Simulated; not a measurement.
# K2RbCoF6 (Fm-3m): G0W0 against the exchange fraction of its start

How do the start's gap and the G0W0 gap of K2RbCoF6 (Fm-3m) follow the exact-exchange fraction?

Calculated with an electronic-structure code; G0W0 on a series of starts, plane waves, PAW.

Most raw output is cut from this account.

In doubt: one-shot GW on d or f shells is unsure, so the values of those runs are not to be relied on.

### 1. Set-up

Symmetry: Fm-3m, No. 225, cubic system. The conventional cell has a = 8.955 Å, b = 8.955 Å, c = 8.955 Å, α = 90.00°, β = 90.00°, γ = 90.00°. K has 12 F at 3.19 Å nearest. Rb has 6 F at 2.61 Å nearest. Nearest to Co lie 6 F at 1.87 Å. Nearest to F lie 1 Co at 1.87 Å and 1 Rb at 2.61 Å and 4 K at 3.19 Å. Farther neighbours and most contacts between anions are not listed.

The cell and positions are those that the Materials Project relaxed with its own functionals (PBE, PBE+U or r2SCAN), kept fixed.

### 2. Start PBE

G0W0 replaces the xc potential by the self-energy, built once from these orbitals. Only a window of levels is corrected, while the sums run over the empty bands that the input names. This step takes PAW set soft_1 files.

This step: G0W0 on PBE, plane waves, PAW; PAW set soft_1.

Input file input.yaml:

```yaml
crystal:
  lattice:
    - [0.0, 4.4773684629, 4.4773684629]
    - [4.4773684629, 0.0, 4.4773684629]
    - [4.4773684629, 4.4773684629, 0.0]
  atoms:
    - { symbol: K, position: [0.75, 0.75, 0.75] }
    - { symbol: K, position: [0.25, 0.25, 0.25] }
    - { symbol: Rb, position: [0.5, 0.5, 0.5] }
    - { symbol: Co, position: [0.0, 0.0, 0.0] }
    - { symbol: F, position: [0.791258, 0.208742, 0.208742] }
    - { symbol: F, position: [0.208742, 0.208742, 0.791258] }
    - { symbol: F, position: [0.208742, 0.791258, 0.791258] }
    - { symbol: F, position: [0.208742, 0.791258, 0.208742] }
    - { symbol: F, position: [0.791258, 0.208742, 0.791258] }
    - { symbol: F, position: [0.791258, 0.791258, 0.208742] }
kpoints:
  mp_grid: { grid: [2, 2, 2] }
hamiltonian:
  xc: pbe
  pseudopotentials: { kind: paw, paw: { folder: soft_1 } }
scf:
  occupations: { method: fixed }
gw:
  n_empty_bands: 748
  ecut_chi: 150.0
  qp_bands: [v3, c3]
  qp_kpoints: band_edges
  screening: { model: contour_deformation }
```

Run with:

```
$ dft run input.yaml --threads 2 --pin off --max-ram 92160MiB --backend cuda --events-out ev --progress --plain --runs-dir out --devices 1 --max-vram 13GiB
```

It took 10 s on 1 × NVIDIA H100 80GB HBM3 (shared by 6 runs) with 2 threads of AMD EPYC 7R13 (Zen 3), shared host; peak memory 1.6 GiB.

Numbers from this step:

| Item | Value |
| --- | --- |
| bands summed | 791 |
| RPA ε∞ on this mesh (eigenvalues) | 2.179, 2.179, 2.179 |
| plane waves in the screening matrix | 725 |
| q-points in the mesh | 8 |
| G0W0 gap on the mesh | 5.016 eV |
| k of the valence top | 0, -0.5, -0.5 |
| k of the conduction bottom | 0, -0.5, -0.5 |
| starting gap on the mesh | 1.566 eV |
| Z at the valence top | 0.6979 |
| Z at the conduction bottom | 0.7260 |
| least direct G0W0 gap on the computed points | 5.016 eV |

The gap on the mesh goes from 1.57 eV to 5.02 eV, a correction of +3.45 eV. Between the two edge states, bare exchange in place of the xc potential would open the gap by 17.81 eV, and correlation takes back 14.36 eV.

### 3. Start PBE with 10 % screened exact exchange

The share of exact exchange in the start is moved, to follow start and result together. These starts are built on PBE, whatever the semilocal base run was.

This step: G0W0 on PBE with a share 0.1 of screened exact exchange (omega 0.2078 1/A), plane waves, PAW; PAW set soft_1.

input.yaml, as its differences from that of step 2:

```diff
@@ -19,3 +19,6 @@
 hamiltonian:
-  xc: pbe
+  xc:
+    exchange: pbe
+    correlation: pbe
+    exx: { coeff: 0.1, omega: 0.2078 }
   pseudopotentials: { kind: paw, paw: { folder: soft_1 } }
```

It took 39 s on 1 × NVIDIA H100 80GB HBM3 (shared by 6 runs) with 2 threads; peak memory 1.7 GiB.

This step gave:

```yaml
bands_summed: 791
rpa_eps_infinity_on_this_mesh_eigenvalues: 2.043, 2.043, 2.043
plane_waves_in_the_screening_matrix: 725
q_points_in_the_mesh: 8
g0w0_gap_on_the_mesh: 6.045 eV
k_of_the_valence_top: 0, -0.5, -0.5
k_of_the_conduction_bottom: 0, -0.5, -0.5
starting_gap_on_the_mesh: 3.068 eV
z_at_the_valence_top: 0.7316
z_at_the_conduction_bottom: 0.7500
least_direct_g0w0_gap_on_the_computed_points: 6.045 eV
```

Against the run with 2×2×2 mesh, 748 empty bands, screening to 150 eV, PAW set soft_1 files on PBE, the gap moves by +1.03 eV, while the start moved by +1.50 eV.

### 4. Start PBE with 30 % screened exact exchange

This step: G0W0 on PBE with a share 0.3 of screened exact exchange (omega 0.2078 1/A), plane waves, PAW; PAW set soft_1.

input.yaml, as its differences from that of step 3:

```diff
@@ -22,3 +22,3 @@
     correlation: pbe
-    exx: { coeff: 0.1, omega: 0.2078 }
+    exx: { coeff: 0.3, omega: 0.2078 }
   pseudopotentials: { kind: paw, paw: { folder: soft_1 } }
```

Run time: 44 s. Hardware: 1 × NVIDIA H100 80GB HBM3 (shared by 6 runs) with 2 threads; peak memory 1.7 GiB; 48 s of CPU time.

Numbers from this step:

- bands summed: 791
- RPA ε∞ on this mesh (eigenvalues): 1.844, 1.844, 1.844
- plane waves in the screening matrix: 725
- G0W0 gap on the mesh: 7.906 eV
- k of the valence top: 0, -0.5, -0.5
- k of the conduction bottom: 0, -0.5, -0.5
- starting gap on the mesh: 6.185 eV
- least direct G0W0 gap on the computed points: 7.906 eV

Against the run with 2×2×2 mesh, 748 empty bands, screening to 150 eV, PAW set soft_1 files on PBE with 10 % screened exact exchange, the gap moves by +1.86 eV, while the start moved by +3.12 eV.

### 5. Start PBE with 35 % screened exact exchange

This step: G0W0 on PBE with a share 0.35 of screened exact exchange (omega 0.2078 1/A), plane waves, PAW; PAW set soft_1.

input.yaml, as its differences from that of step 4:

```diff
@@ -22,3 +22,3 @@
     correlation: pbe
-    exx: { coeff: 0.3, omega: 0.2078 }
+    exx: { coeff: 0.35, omega: 0.2078 }
   pseudopotentials: { kind: paw, paw: { folder: soft_1 } }
```

The job ended after 44 s (1 × NVIDIA H100 80GB HBM3 (shared by 6 runs) with 2 threads; peak memory 1.7 GiB; 49 s of CPU time).

This step gave:

```
bands summed                                 : 791
RPA ε∞ on this mesh (eigenvalues)            : 1.805, 1.805, 1.805
plane waves in the screening matrix          : 725
G0W0 gap on the mesh                         : 8.345 eV
k of the valence top                         : 0, -0.5, -0.5
k of the conduction bottom                   : 0, -0.5, -0.5
starting gap on the mesh                     : 6.974 eV
least direct G0W0 gap on the computed points : 8.345 eV
```

Against the run with 2×2×2 mesh, 748 empty bands, screening to 150 eV, PAW set soft_1 files on PBE with 30 % screened exact exchange, the gap moves by +0.44 eV, while the start moved by +0.79 eV.

### 6. Start PBE with 40 % screened exact exchange

This step: G0W0 on PBE with a share 0.4 of screened exact exchange (omega 0.2078 1/A), plane waves, PAW; PAW set soft_1.

input.yaml, as its differences from that of step 5:

```diff
@@ -22,3 +22,3 @@
     correlation: pbe
-    exx: { coeff: 0.35, omega: 0.2078 }
+    exx: { coeff: 0.4, omega: 0.2078 }
   pseudopotentials: { kind: paw, paw: { folder: soft_1 } }
```

It took 46 s on 1 × NVIDIA H100 80GB HBM3 (shared by 6 runs) with 2 threads; peak memory 1.7 GiB; 52 s of CPU time.

This step gave:

| Property | Result |
| --- | --- |
| bands summed | 791 |
| RPA ε∞ on this mesh (eigenvalues) | 1.769, 1.769, 1.769 |
| plane waves in the screening matrix | 725 |
| G0W0 gap on the mesh | 8.773 eV |
| k of the valence top | 0, -0.5, -0.5 |
| k of the conduction bottom | 0, -0.5, -0.5 |
| starting gap on the mesh | 7.761 eV |
| least direct G0W0 gap on the computed points | 8.773 eV |

Against the run with 2×2×2 mesh, 748 empty bands, screening to 150 eV, PAW set soft_1 files on PBE with 35 % screened exact exchange, the gap moves by +0.43 eV, while the start moved by +0.79 eV.

### 7. Start PBE with 75 % screened exact exchange

This step: G0W0 on PBE with a share 0.75 of screened exact exchange (omega 0.2078 1/A), plane waves, PAW; PAW set soft_1.

input.yaml, as its differences from that of step 6:

```diff
@@ -22,3 +22,3 @@
     correlation: pbe
-    exx: { coeff: 0.4, omega: 0.2078 }
+    exx: { coeff: 0.75, omega: 0.2078 }
   pseudopotentials: { kind: paw, paw: { folder: soft_1 } }
```

Run time: 49 s. Hardware: 1 × NVIDIA H100 80GB HBM3 (shared by 6 runs) with 2 threads; peak memory 1.6 GiB.

Numbers from this step:

- bands summed: 791
- RPA ε∞ on this mesh (eigenvalues): 1.585, 1.585, 1.585
- plane waves in the screening matrix: 725
- G0W0 gap on the mesh: 11.21 eV
- k of the valence top: 0, 0, 0
- k of the conduction bottom: 0, -0.5, -0.5
- starting gap on the mesh: 12.62 eV
- least direct G0W0 gap on the computed points: 11.22 eV

Against the run with 2×2×2 mesh, 748 empty bands, screening to 150 eV, PAW set soft_1 files on PBE with 40 % screened exact exchange, the gap moves by +2.44 eV, while the start moved by +4.86 eV.

### 8. The series

All with 2×2×2 mesh, 748 empty bands, screening to 150 eV, PAW set soft_1 files. The hybrids mix exact exchange into PBE, at short range alone; the row at zero is PBE. Times are wall times on 1 × NVIDIA H100 80GB HBM3 (shared by 6 runs) with 2 threads of AMD EPYC 7R13 (Zen 3), shared host, good to a factor of about two.

| exact-exchange fraction | starting gap (eV) | G0W0 gap (eV) | shift (eV) | mean RPA ε∞ | time |
| --- | --- | --- | --- | --- | --- |
| 0 | 1.57 | 5.02 | +3.45 | 2.18 | 10 s |
| 0.1 | 3.07 | 6.04 | +2.98 | 2.04 | 39 s |
| 0.3 | 6.19 | 7.91 | +1.72 | 1.84 | 44 s |
| 0.35 | 6.97 | 8.35 | +1.37 | 1.81 | 44 s |
| 0.4 | 7.76 | 8.77 | +1.01 | 1.77 | 46 s |
| 0.75 | 12.62 | 11.21 | −1.40 | 1.58 | 49 s |

How the two edges are built up, in eV (the quasiparticle level is the starting level plus Σx plus Σc less Vxc):

```csv
run,edge,start,Σx,Σc,Vxc,Z,QP
PBE,valence top,3.88,-42.26,8.12,-33.04,0.70,2.79
PBE,conduction bottom,5.44,-23.34,-6.24,-31.94,0.73,7.80
PBE with 75 % screened exact exchange,valence top,-3.79,-32.00,3.79,-29.67,0.87,-2.33
PBE with 75 % screened exact exchange,conduction bottom,8.92,-19.41,-5.27,-24.64,0.85,8.88
```

For a hybrid start, Vxc holds its share of exact exchange. Where G0W0 reorders the edges (PBE with 75 % screened exact exchange), the two states listed lie further apart at the start than the starting gap.

### 9. What came out

```yaml
pbe: start 1.57 eV, G0W0 5.02 eV
pbe_with_10_screened_exact_exchange: start 3.07 eV, G0W0 6.04 eV
pbe_with_30_screened_exact_exchange: start 6.19 eV, G0W0 7.91 eV
pbe_with_35_screened_exact_exchange: start 6.97 eV, G0W0 8.35 eV
pbe_with_40_screened_exact_exchange: start 7.76 eV, G0W0 8.77 eV
pbe_with_75_screened_exact_exchange: start 12.62 eV, G0W0 11.21 eV
known_limits: not at the basis limit; no spin polarisation; d states lean on the start; no spin-orbit coupling; coarse k mesh
```

From 0 to 0.75 the starting gap changes by +11.05 eV and the G0W0 gap by +6.20 eV, while the mean ε∞ goes from 2.18 to 1.58. Bands and cutoff are finite, so the gap is not at the basis limit. The miss can reach some tenths of an eV and take either sign; the mesh is an error of its own. The 2×2×2 mesh is coarse for this cell (its supercell is 13 Å along the shortest edge). The RPA ε∞ on it, from the PBE start, is 2.18; such meshes misread the long-range screening, most where the gap is narrow. The runs have no spin polarisation. For a closed low-spin shell that is the natural state; where a d or f shell is open it is a constraint, and the gap is then not the crystal's own. With d states at the gap, one-shot GW leans hard on its start. The many-body steps are scalar-relativistic: spin-orbit coupling is not in them.

[Paths, hosts, dates, memory and timing lines, banners, echoed tables and standing remarks are left out of the program output.]

[Logs are printed without paths, hosts, clocks, repeated set-up lines and the standing remarks that a program may print on its own settings, such as how far it seeks lower states.]

[Runs of the session that timed out or met a known fault of the program may be left out.]

[Cells called generated may have been cut or substituted from an entry of the Crystallography Open Database or the Materials Project.]

[Hosts, paths, dates, database ids (printed as entryN), source tags and the programs' standing remarks are cut or masked in the printed files.]
